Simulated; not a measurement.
# CaF2 (Fluorite, Fm-3m): stress along the axis against strain, fitted and tested on a withheld row

System: CaF2 (Fluorite, Fm-3m), 2 F and 1 Ca in the cell. From the study “CaF2 (Fluorite, Fm-3m) under uniaxial strain along [110]”.

Method: DFT LDA, scalar-relativistic, plane waves, PAW; PAW set soft_1. Settings shared by all rows: cutoff 420 eV, 8×8×8 k-mesh. The PAW files were made for PBE; the program adapts parts of them to the functional of the run, but their partial waves stay those of PBE, an approximation that was not tested in this session. Only the zone centre was solved, so an instability at another wavevector cannot show here.

Stress is positive in compression; energies are extrapolated to zero smearing, and E0 is that at rest; the edges not held and the atoms are relaxed in each cell.

Computed values, one withheld:

```
strain (%)  stress along the axis (GPa)
        -4                        4.666
        -3                        3.475
        -2                        2.299
        -1                        1.139
         0                       -0.009
         1                       -1.122
         2                            ?
         3                       -3.270
         4                       -4.292
```

Fit the rows given and predict the stress along the axis at strain = 2 %.

**Law.** Hooke's law makes the stress proportional to the strain at first, and higher-order elasticity bends the line, so a cubic is fitted; stress is positive in compression. In symbols, σ = c0 + c1 x + c2 x² + c3 x³, x in %, with stress along the axis in GPa.

**Fit.** Least squares on 8 rows gives c0 = -0.0053709, c1 = -1.13055, c2 = 0.012023 and c3 = 6.7948e-4.

```csv
strain (%),computed,fit,computed − fit
-4,4.666,4.6657,0.0003
-3,3.475,3.4761,-0.0011
-2,2.299,2.2984,0.0006
-1,1.139,1.1365,0.0025
0,-0.009,-0.0054,-0.0036
1,-1.122,-1.1232,0.0012
3,-3.270,-3.2705,0.0005
4,-4.292,-4.2917,-0.0003
```

The slope at zero strain gives a Young’s modulus of −100 c1 = 113 GPa along [110].

**Prediction.** At strain = 2 % the law predicts -2.2129 GPa. The computed value is -2.212 GPa, 0.0009 above the prediction (under 0.1 % of it). The row lies between fitted rows, so this is an interpolation. The miss is smaller than the rms residual of the fit, 0.0017.

Measured cost of this study's runs, whether or not they are used above (LDA, CaF2, 3 atoms, k-mesh 8×8×8, cutoff 420 eV), all on 4 threads of Intel Xeon at 2.50GHz (Skylake/Cascade Lake), shared host:

| run | runs | wall time |
| --- | --- | --- |
| cell relaxation | 10 | 3.1 to 19 s each |
| DFPT phonons | 9 | 21 to 33 s each |

[Logs are printed without paths, hosts, clocks, repeated set-up lines and the standing remarks that a program may print on its own settings, such as how far it seeks lower states.]

[Hosts, paths, dates, database ids (printed as entryN), source tags and the programs' standing remarks are cut or masked in the printed files.]
